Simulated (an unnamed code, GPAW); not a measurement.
# Polarisability and absorbance of two-dimensional WS2 (model structure), part 2 of 2

A sheet has no bulk dielectric constant, so the results for WS2 (model structure) are given per area. The structure is a model built here, which may or may not match a known phase. The cell is first relaxed with the unnamed code.

GPAW 26.7.0; DFT, PBE, plane-wave PAW (GPAW data sets), scalar-relativistic, RPA, optical limit.

So far: The starting structure; Relaxation.

**3. Ground state**

First the ground state: is it a metal or has it a gap?

This step: DFT, PBE, plane-wave PAW (GPAW data sets), scalar-relativistic, ground state (GPAW 26.7.0).

The cell differs from the one that the last finished run ended in (c 30.036 → 19.057 Å).

The input, gs.py:

```python
from ase import Atoms
from ase.dft.bandgap import bandgap
from gpaw import GPAW, PW, FermiDirac

atoms = Atoms(['W', 'S', 'S'],
              cell=[[3.212418857024, 0.000000000000, 0.000000000000],
                    [1.606209428512, 2.782036337779, 0.000000000000],
                    [0.000000000000, 0.000000000000, 19.057498330000]],
              scaled_positions=[[0.333333333333, 0.333333333333, 0.500000000000],
                                [0.000000000000, 1.000000000000, 0.417318153900],
                                [0.666666666667, 0.666666666667, 0.582681846100]],
              pbc=[True, True, False])
atoms.calc = GPAW(mode=PW(500), xc='PBE', kpts={'size': (8, 8, 1), 'gamma': True},
                  occupations=FermiDirac(0.05), maxiter=150, txt='gs.txt')
print('energy (eV)', atoms.get_potential_energy())
print('Fermi level (eV)', atoms.calc.get_fermi_level())
print('valence electrons', atoms.calc.get_number_of_electrons())
print('gap (eV)', bandgap(atoms.calc, output=None)[0])
print('direct gap (eV)', bandgap(atoms.calc, direct=True, output=None)[0])
atoms.calc.write('gs.gpw')
```

Run with:

```
$ OMP_NUM_THREADS=1 python gs.py
```

Numbers of over 12 decimals in the logs are rounded to 6 here.

The program printed:

```text
__  _  _
 | _ |_)|_||  |
 |__||  | ||/\| - 26.7.0

Versions:
  Python: 3.12.14
  ASE:    3.29.0
  Numpy:  2.5.5
  Scipy:  1.18.1
  Libxc:  7.0.0

Input parameters:
  mode=PW(ecut=500.0),
  kpts=MonkhorstPack(size=(8, 8, 1), gamma=True),
  maxiter=150,
  occupations=Occupations(name='fermi-dirac', width=0.05, fixmagmom=False),
  xc=XC(name='PBE')

Diagonalizing LCAO Hamiltonian
Converting LCAO to pw mode

            S

       W
         S

Atoms  # Å, Bohr magnetons
|   | symbol |        x |        y |         z |    initial magnetic moments |
| 0 |      W | 1.606209 | 0.927345 |  9.528749 | ( 0.0000,  0.0000,  0.0000) |
| 1 |      S | 1.606209 | 2.782036 |  7.953040 | ( 0.0000,  0.0000,  0.0000) |
| 2 |      S | 3.212419 | 1.854691 | 11.104458 | ( 0.0000,  0.0000,  0.0000) |

Unit cell  # Å
| periodic |        x |        y |         z |   lengths |    angles |
|      yes | 3.212419 | 0.000000 |  0.000000 |  3.212419 | 90.000000 |
|      yes | 1.606209 | 2.782036 |  0.000000 |  3.212419 | 90.000000 |
|       no | 0.000000 | 0.000000 | 19.057498 | 19.057498 | 60.000000 |

Number of symmetries: 6
Symmetry operations  # r_c * U_cc + t_c -> r_c
|   | kind |            matrix            |
| 0 |  E   |  1, 0, 0,  0, 1, 0,  0, 0, 1 |
| 1 |  σ   |  1,-1, 0,  0,-1, 0,  0, 0, 1 |
| 2 |  σ   |  0, 1, 0,  1, 0, 0,  0, 0, 1 |
| 3 |  C3  |  0,-1, 0,  1,-1, 0,  0, 0, 1 |
| 4 |  C3  | -1, 1, 0, -1, 0, 0,  0, 0, 1 |
| 5 |  σ   | -1, 0, 0, -1, 1, 0,  0, 0, 1 |

BZ-sampling:
  Number of BZ points: 64
  Number of IBZ points: 10

  Monkhorst-Pack size: [8, 8, 1]
  Monkhorst-Pack shift: [0.0625, 0.0625, 0.0]

K-points  # in reciprocal-cell coordinates
|   |                                coordinates |     weight |
| 0 | (  0.00000000,   0.00000000,   0.00000000) | 0.01562500 |
| 1 | (  0.12500000,   0.12500000,   0.00000000) | 0.09375000 |
| 2 | (  0.25000000,   0.12500000,   0.00000000) | 0.09375000 |
| 3 | (  0.25000000,   0.25000000,   0.00000000) | 0.09375000 |
| 4 | (  0.37500000,  -0.25000000,   0.00000000) | 0.09375000 |
| 5 | (  0.37500000,   0.25000000,   0.00000000) | 0.18750000 |
| 6 | (  0.37500000,   0.37500000,   0.00000000) | 0.09375000 |
| 7 | (  0.50000000,   0.25000000,   0.00000000) | 0.09375000 |
| 8 | (  0.50000000,   0.37500000,   0.00000000) | 0.18750000 |
| 9 | (  0.50000000,   0.50000000,   0.00000000) | 0.04687500 |

Plane wave coefficients: 4344
Cutoff: 500.0 eV

Spin-components: 1 (collinear spins)
Bands:           20
Projectors:      16
Spin-degeneracy: 2
Datatype:        complex128

Parallelization:
  kpt:    1
  domain: 1
  band:   1

Density:
  Valence electrons: 26.0
  Components: 1
  Grid points: [ 18  18 100]
  Charge: 0.0  # |e|

Potential:
  Grid points: [ 18  18 100]

species:
  W:
    name:    Tungsten
    id:
    Z:       74.0
    valence: 14
    core:    60
    charge:  0.0  # [|e|]
    compensation charges:
      type: gauss
      rc: 0.40  # [Å]
      lmax: 2
    cutoffs:
      filter: 2.36  # [Å]
      core: 3.02  # [Å]
    projectors
    | kind |    occ | energy [eV] | rcut [Å] |
    |   5s |  2.000 |     -78.830 |    1.344 |
    |   6s |  2.000 |      -5.697 |    1.344 |
    |   5p |  6.000 |     -43.233 |    1.355 |
    |   6p |  0.000 |      -1.367 |    1.355 |
    |   5d |  4.000 |      -4.494 |    1.228 |
    |    d |        |      22.717 |    1.228 |

    Using partial waves for W as LCAO basis

  S:
    name:    Sulfur
    id:
    Z:       16.0
    valence: 6
    core:    10
    charge:  0.0  # [|e|]
    compensation charges:
      type: gauss
      rc: 0.24  # [Å]
      lmax: 2
    cutoffs:
      filter: 1.77  # [Å]
      core: 1.66  # [Å]
    projectors
    | kind |    occ | energy [eV] | rcut [Å] |
    |   3s |  2.000 |     -17.254 |    0.974 |
    |   3p |  4.000 |      -7.008 |    0.979 |
    |    s |        |       9.957 |    0.974 |
    |    p |        |      20.203 |    0.979 |
    |    d |        |       0.000 |    0.900 |

    Using partial waves for S as LCAO basis

Reference energy: -460486.911450  # eV

eigensolver:
  PPCG
  Converge bands: occupied
  niter=2

density mixing:
  MSR1-Mixer
  Pratt-step length: 0.05
  Maximum mixing coefficient: 0.75
  Old densities: 10
  SVD Regularization: 0.005
  Good broyden scale: 1.0
  Trust region scale: 1.0
  Backstep threshold: 4.0
  History deletion threshold: 6.0
  Fourier metric: weight=20.0, sigma=0.015

occupation numbers:
  Fermi-Dirac:
    width: 0.0500  # eV

poisson solver:
  ecut: 4000.0  # eV

xc functional:
  name: PBE with 2 nearest neighbor stencil

convergence criteria:
- Maximum [total energy] change in last 3 cyles: 0.0005 eV / valence electron
- Maximum integral of absolute [dens]ity change: 0.0001 electrons / valence electron
- Maximum integral of absolute [eigenst]ate change: 4e-08 eV^2 / valence electron
maximum number of iterations: 150

SCF iterations
|iter     |      energy | eigst |  dens |
|iter:   1||  -21.706604 | +0.20 |       |
|iter:   2||  -21.649093 | -1.38 | -1.17 |
|iter:   3||  -21.378751 | -1.50 | -1.22 |
|iter:   4||  -21.346872 | -2.00 | -1.55 |
|iter:   5||  -21.345484 | -2.82 | -1.87 |
|iter:   6||  -21.344094c| -3.21 | -2.11 |
|iter:   7||  -21.344099c| -4.16 | -3.02 |
|iter:   8||  -21.344103c| -4.65 | -3.62 |
|iter:   9||  -21.344102c| -5.16 | -4.27c|
|iter:  10||  -21.344102c| -5.52 | -4.97c|
|iter:  11||  -21.344102c| -5.95 | -5.38c|
|iter:  12||  -21.344102c| -6.30 | -6.05c|
|iter:  13||  -21.344102c| -6.79 | -6.27c|
|iter:  14||  -21.344102c| -7.16 | -6.62c|
|iter:  15||  -21.344102c| -7.53c| -6.68c|

Converged in 15 steps
Energy contributions relative to reference atoms: (reference = -460486.911450)

Energy contributions:
  Kinetic:          13.190209
  Coulomb:         -15.491959
  Zero:              0.125793
  External:          0.000000
  Xc:              -19.159092
  Entropy:          -0.018107
  Spinorbit:         0.000000
  ----------------------------
  Free energy:     -21.353156
  Extrapolated:    -21.344102

dipole moment: (-16.992625, -9.810697, 0.000022)  # |e|*Ang

Fermi level: -0.477
Eigenvalues  # (at kpt = [0.000, 0.000, 0.000])
| band index |      eig [eV] | occ [0-2] |
|          0 |       -75.307 |     2.000 |
|        ... |               |           |
|          7 |        -4.681 |     2.000 |
|          8 |        -4.681 |     2.000 |
|          9 |        -3.729 |     2.000 |
|         10 |        -1.357 |     2.000 |
|         11 |        -1.326 |     2.000 |
|         12 |        -1.326 |     2.000 |
|         13 |        -1.092 |     2.000 |
|         14 |        -1.092 |     2.000 |
|         15 |         2.864 |     0.000 |
|         16 |         2.864 |     0.000 |
|         17 |         3.731 |     0.000 |
|         18 |         3.953 |     0.000 |
|         19 |         4.688 |     0.000 |

No gap
No difference between direct/indirect transitions
vacuum-level: 4.370  # V

--- standard output ---
energy (eV) -21.344102
Fermi level (eV) -0.476838
valence electrons 26.0
gap (eV) 0.0
direct gap (eV) 0.0
```

Hardware: 1 thread of Arm Neoverse V1, shared host.

Read-outs, printed or worked out from the files:

| Quantity | Value |
| --- | --- |
| energy | -21.34 eV |
| Fermi energy | -0.4768 eV |
| electrons | 26 |

There are states at the Fermi level within the smearing, so the occupations stay smeared and the carriers get a Drude term.

**4. Bands for the response**

At the fixed density, many empty bands are solved on the mesh of the response, since the spectrum sums over them.

This step: DFT, PBE, plane-wave PAW (GPAW data sets), scalar-relativistic, bands at fixed density (GPAW 26.7.0).

The input, nscf.py:

```python
from ase.dft.bandgap import bandgap
from gpaw import GPAW, FermiDirac

calc = GPAW('gs.gpw').fixed_density(kpts={'size': (20, 20, 1), 'gamma': True}, nbands=52, convergence={'bands': 46},
                                    occupations=FermiDirac(0.05), txt='nscf.txt')
print('gap (eV)', bandgap(calc, output=None)[0])
print('direct gap (eV)', bandgap(calc, direct=True, output=None)[0])
print('top band over the Fermi level (eV)', min(calc.get_eigenvalues(kpt=k)[45] for k in range(len(calc.get_ibz_k_points()))) - calc.get_fermi_level())
calc.write('full.gpw', mode='all')
```

Run with:

```
$ OMP_NUM_THREADS=1 python nscf.py
```

The program printed:

```text
Diagonalizing LCAO Hamiltonian
Converting LCAO to pw mode
convergence criteria:
- Maximum integral of absolute [eigenst]ate change: 4e-08 eV^2 / valence electron
maximum number of iterations: 150

SCF iterations
|iter     |      energy | eigst |  dens |
|iter:   1||             | +3.44 |       |
|iter:   2||             | +2.03 |       |
|iter:   3||             | +1.05 |       |
|iter:   4||             | -0.03 |       |
|iter:   5||             | -1.03 |       |
|iter:   6||             | -1.87 |       |
|iter:   7||             | -2.66 |       |
|iter:   8||             | -3.39 |       |
|iter:   9||             | -4.09 |       |
|iter:  10||             | -4.72 |       |
|iter:  11||             | -5.25 |       |
|iter:  12||             | -5.63 |       |
|iter:  13||             | -5.95 |       |
|iter:  14||             | -6.23 |       |
|iter:  15||             | -6.47 |       |
|iter:  16||             | -6.75 |       |
|iter:  17||             | -6.92 |       |
|iter:  18||             | -7.08 |       |
|iter:  19||             | -7.24 |       |
|iter:  20||             | -7.47c|       |
SCF steps: 20
  __  _  _
 | _ |_)|_||  |
 |__||  | ||/\| - 26.7.0

Versions:
  Python: 3.12.14
  ASE:    3.29.0
  Numpy:  2.5.5
  Scipy:  1.18.1
  Libxc:  7.0.0

Input parameters:
  mode=PW(ecut=500.0),
  convergence={'bands': 46},
  gpts=array([ 18,  18, 100]),
  kpts=MonkhorstPack(size=(20, 20, 1), gamma=True),
  maxiter=150,
  nbands=52,
  occupations=Occupations(name='fermi-dirac', width=0.05, fixmagmom=False),
  parallel={},
  xc=XC(name='PBE')

--- standard output ---
gap (eV) 0.0
direct gap (eV) 0.0
top band over the Fermi level (eV) 17.556443
```

**5. Dielectric function, RPA**

Local fields let the induced charge screen the field inside the cell, which as a rule lowers ε, most along directions where the density is uneven.

This step: DFT, PBE, plane-wave PAW (GPAW data sets), scalar-relativistic, RPA, optical limit (GPAW 26.7.0).

The input, df.py:

```python
from gpaw.response.df import DielectricFunction

df = DielectricFunction('full.gpw', frequencies={'type': 'nonlinear', 'domega0': 0.03, 'omega2': 8},
                        ecut=60,
                        eta=0.2,
                        nbands=46,
                        truncation='2D',
                        rate=0.1,
                        txt='df.txt')
for direction in ['x', 'z']:
    df.get_polarizability(xc='RPA', direction=direction, filename=f'df_{direction}.csv')
```

Run with:

```
$ OMP_NUM_THREADS=1 python df.py
```

The program printed:

```text
Using integrator: PointIntegrator
NonLinearFrequencyDescriptor(from 0.000 to 98.221 eV, 539 points)
Nonperiodic BCs:  [False False  True]
Using integrator: PointIntegrator
NonLinearFrequencyDescriptor(from 0.000 to 98.221 eV, 539 points)
Nonperiodic BCs:  [False False  True]
Using integrator: PointIntegrator

Calculating chi0 body with:
    Ground state adapter containing:
    Number of spins: 1
    Number of kpoints: 400
    Number of irreducible kpoints: 44
    Number of completely occupied states: 12
    Number of partially occupied states: 15

    Linear response parametrization:
    q_c: [0.0, 0.0, 0.0]
    Number of frequency points: 539
    Planewave cutoff: 60.0
    Number of bands: 46
    Number of planewaves: 169
    Broadening (eta): 0.2

Integrating chi0 body.

Symmetries of q_c:
    Direct symmetries (Uq -> q): 6
    Indirect symmetries (TUq -> q): 6
In total 12 allowed symmetries.

44 groups of equivalent kpoints. 89.0% reduction.

Integral kind: spectral function

Calculating chi0 optical extensions with:
    Ground state adapter containing:
    Number of spins: 1
    Number of kpoints: 400
    Number of irreducible kpoints: 44
    Number of completely occupied states: 12
    Number of partially occupied states: 15

    Linear response parametrization:
    Number of frequency points: 539
    Planewave cutoff: 60.0
    Number of bands: 46
    Number of planewaves: 169
    Broadening (eta): 0.2
Integrating chi0 head and wings.

Symmetries of q_c:
    Direct symmetries (Uq -> q): 6
    Indirect symmetries (TUq -> q): 6
In total 12 allowed symmetries.

44 groups of equivalent kpoints. 89.0% reduction.

Integral kind: spectral function wings

Calculating drude chi0 with:
    Number of frequency points:539
    Plasma frequency decay rate: 0.1 eV

    Ground state adapter containing:
    Number of spins: 1
    Number of kpoints: 400
    Number of irreducible kpoints: 44
    Number of completely occupied states: 12
    Number of partially occupied states: 15

Symmetries of q_c:
    Direct symmetries (Uq -> q): 6
    Indirect symmetries (TUq -> q): 6
In total 12 allowed symmetries.

44 groups of equivalent kpoints. 89.0% reduction.

Integral kind: intraband
Plasma frequency:
[[2.46+0.j 0.  +0.j 0.  +0.j]
 [0.  +0.j 2.46+0.j 0.  -0.j]
 [0.  +0.j 0.  -0.j 0.02-0.j]]
```

Numbers from this step:

```
strongest absorbance peak : 6.812 eV
peak absorbance           : 15.93 %
```

The absorbance of the free sheet, E ∥ x has structure finer than the step of the table below, so its rows give means over 0.5 eV, whole bins alone (the curve runs from 0.305 to 15.0 eV). Peaks (eV: height): 1.11: 8.82, 5.17: 14.0, 6.82: 15.9, 9.02: 11.6.

The absorbance of the free sheet, E ∥ x by photon energy; means over each step:

photon energy (eV), absorbance of the free sheet, E ∥ x (%) and a bar from the least value:
```
      1.0        8.0 ###########
      1.5        6.0 #####
      2.0        4.1 
      2.5        4.3 
      3.0        4.7 ##
      3.5        5.5 ####
      4.0        5.8 #####
      4.5        8.1 ###########
      5.0       12.4 #######################
      5.5       13.2 #########################
      6.0       13.1 ########################
      6.5       15.2 ##############################
      7.0       14.7 #############################
      7.5       11.4 ####################
      8.0        8.8 #############
      8.5        9.5 ###############
      9.0       11.2 ###################
      9.5       10.2 ################
     10.0       10.3 #################
     10.5        9.7 ###############
     11.0        9.6 ###############
     11.5        9.2 ##############
     12.0        7.6 ##########
     12.5        7.0 ########
     13.0        7.4 #########
     13.5        7.3 #########
     14.0        6.7 #######
     14.5        6.7 #######
```

Table of Im polarisability per area by photon energy; read off at these points:

| photon energy (eV) | E ∥ x (Å) | E ∥ z (Å) |
| --- | --- | --- |
| 0.50 | 28.6 | 0.00308 |
| 1.00 | 14.2 | 0.00291 |
| 1.50 | 6.52 | 0.00208 |
| 2.00 | 3.31 | 0.00233 |
| 2.50 | 2.78 | 0.00413 |
| 3.00 | 2.54 | 0.00877 |
| 3.50 | 2.64 | 0.0103 |
| 4.00 | 2.37 | 0.0123 |
| 4.50 | 3.09 | 0.0185 |
| 5.00 | 4.60 | 0.0200 |
| 5.17 | 4.98 | 0.0217 |
| 5.50 | 4.40 | 0.0347 |
| 6.00 | 3.88 | 0.0341 |
| 6.50 | 4.32 | 0.0343 |
| 7.00 | 3.92 | 0.0454 |
| 7.50 | 2.72 | 0.0812 |
| 8.00 | 1.88 | 0.0560 |
| 8.50 | 1.93 | 0.0627 |
| 9.00 | 2.30 | 0.0668 |
| 9.50 | 1.88 | 0.0735 |
| 10.00 | 1.82 | 0.0633 |
| 10.50 | 1.60 | 0.0630 |
| 11.00 | 1.53 | 0.0658 |
| 11.50 | 1.39 | 0.0945 |
| 12.00 | 1.07 | 0.111 |
| 12.50 | 0.934 | 0.0991 |
| 13.00 | 0.965 | 0.106 |
| 13.50 | 0.920 | 0.135 |
| 14.00 | 0.796 | 0.177 |
| 14.50 | 0.787 | 0.174 |

Re polarisability per area against photon energy:

| photon energy (eV) | E ∥ x (Å) | E ∥ z (Å) |
| --- | --- | --- |
| 0.5 | -25.4 | 0.375 |
| 1.0 | -4.72 | 0.374 |
| 1.5 | -5.14 | 0.376 |
| 2.0 | -1.40 | 0.380 |
| 2.5 | 0.0982 | 0.384 |
| 3.0 | 0.934 | 0.387 |
| 3.5 | 1.34 | 0.391 |
| 4.0 | 1.66 | 0.394 |
| 4.5 | 2.58 | 0.403 |
| 5.0 | 2.32 | 0.403 |
| 5.5 | 0.359 | 0.410 |
| 6.0 | 0.490 | 0.406 |
| 6.5 | -0.178 | 0.416 |
| 7.0 | -1.49 | 0.434 |
| 7.5 | -1.71 | 0.416 |
| 8.0 | -1.20 | 0.409 |
| 8.5 | -0.538 | 0.423 |
| 9.0 | -0.806 | 0.427 |
| 9.5 | -0.905 | 0.422 |
| 10.0 | -0.884 | 0.426 |
| 10.5 | -1.04 | 0.444 |
| 11.0 | -0.938 | 0.464 |
| 11.5 | -1.11 | 0.486 |
| 12.0 | -1.11 | 0.465 |
| 12.5 | -0.896 | 0.477 |
| 13.0 | -0.830 | 0.503 |
| 13.5 | -0.893 | 0.530 |
| 14.0 | -0.824 | 0.522 |
| 14.5 | -0.781 | 0.521 |

**6. What came out**

```
strongest absorbance peak : 6.81 eV
peak absorbance           : 15.9 %
```

What this shows: At this level (PBE, RPA) the WS2 sheet is metallic or nearly so and absorbs 4.2 % of green light at normal incidence. In the base run the highest peak of the absorbance, the carriers’ rise at the lowest energies apart, is 15.9 % of normally incident light, at 6.81 eV (E ∥ x, up to 15 eV). The carriers' damping of 0.1 eV is typed, not computed; it shapes the response at the lowest energies. The run has no spin polarisation; magnetic order or correlation, untested here, could change the spectrum. Spin-orbit coupling is left out although heavy atoms are present. The sum runs over mesh points, so small or evenly spaced maxima can still be ripples of the mesh. GPAW gives the polarisability directly, with the Coulomb interaction cut off across the sheet. In this version of GPAW the matrix elements of the optical limit are incomplete, which can lower ε − 1 by up to a tenth where first-row anions or d states rule, and shift it by more in d metals. GPAW's carrier term has the form −ωp²/(ω + i·rate)², which damps like twice the rate and fails at low energy, so the curves leave the lowest energies out.

[Machine, clock and banner lines and Python warnings are left out of the logs.]

[Logs are printed without paths, hosts, clocks, repeated set-up lines and the standing remarks that a program may print on its own settings, such as how far it seeks lower states.]

[Hosts, paths, dates, database ids (printed as entryN), source tags and the programs' standing remarks are cut or masked in the printed files.]
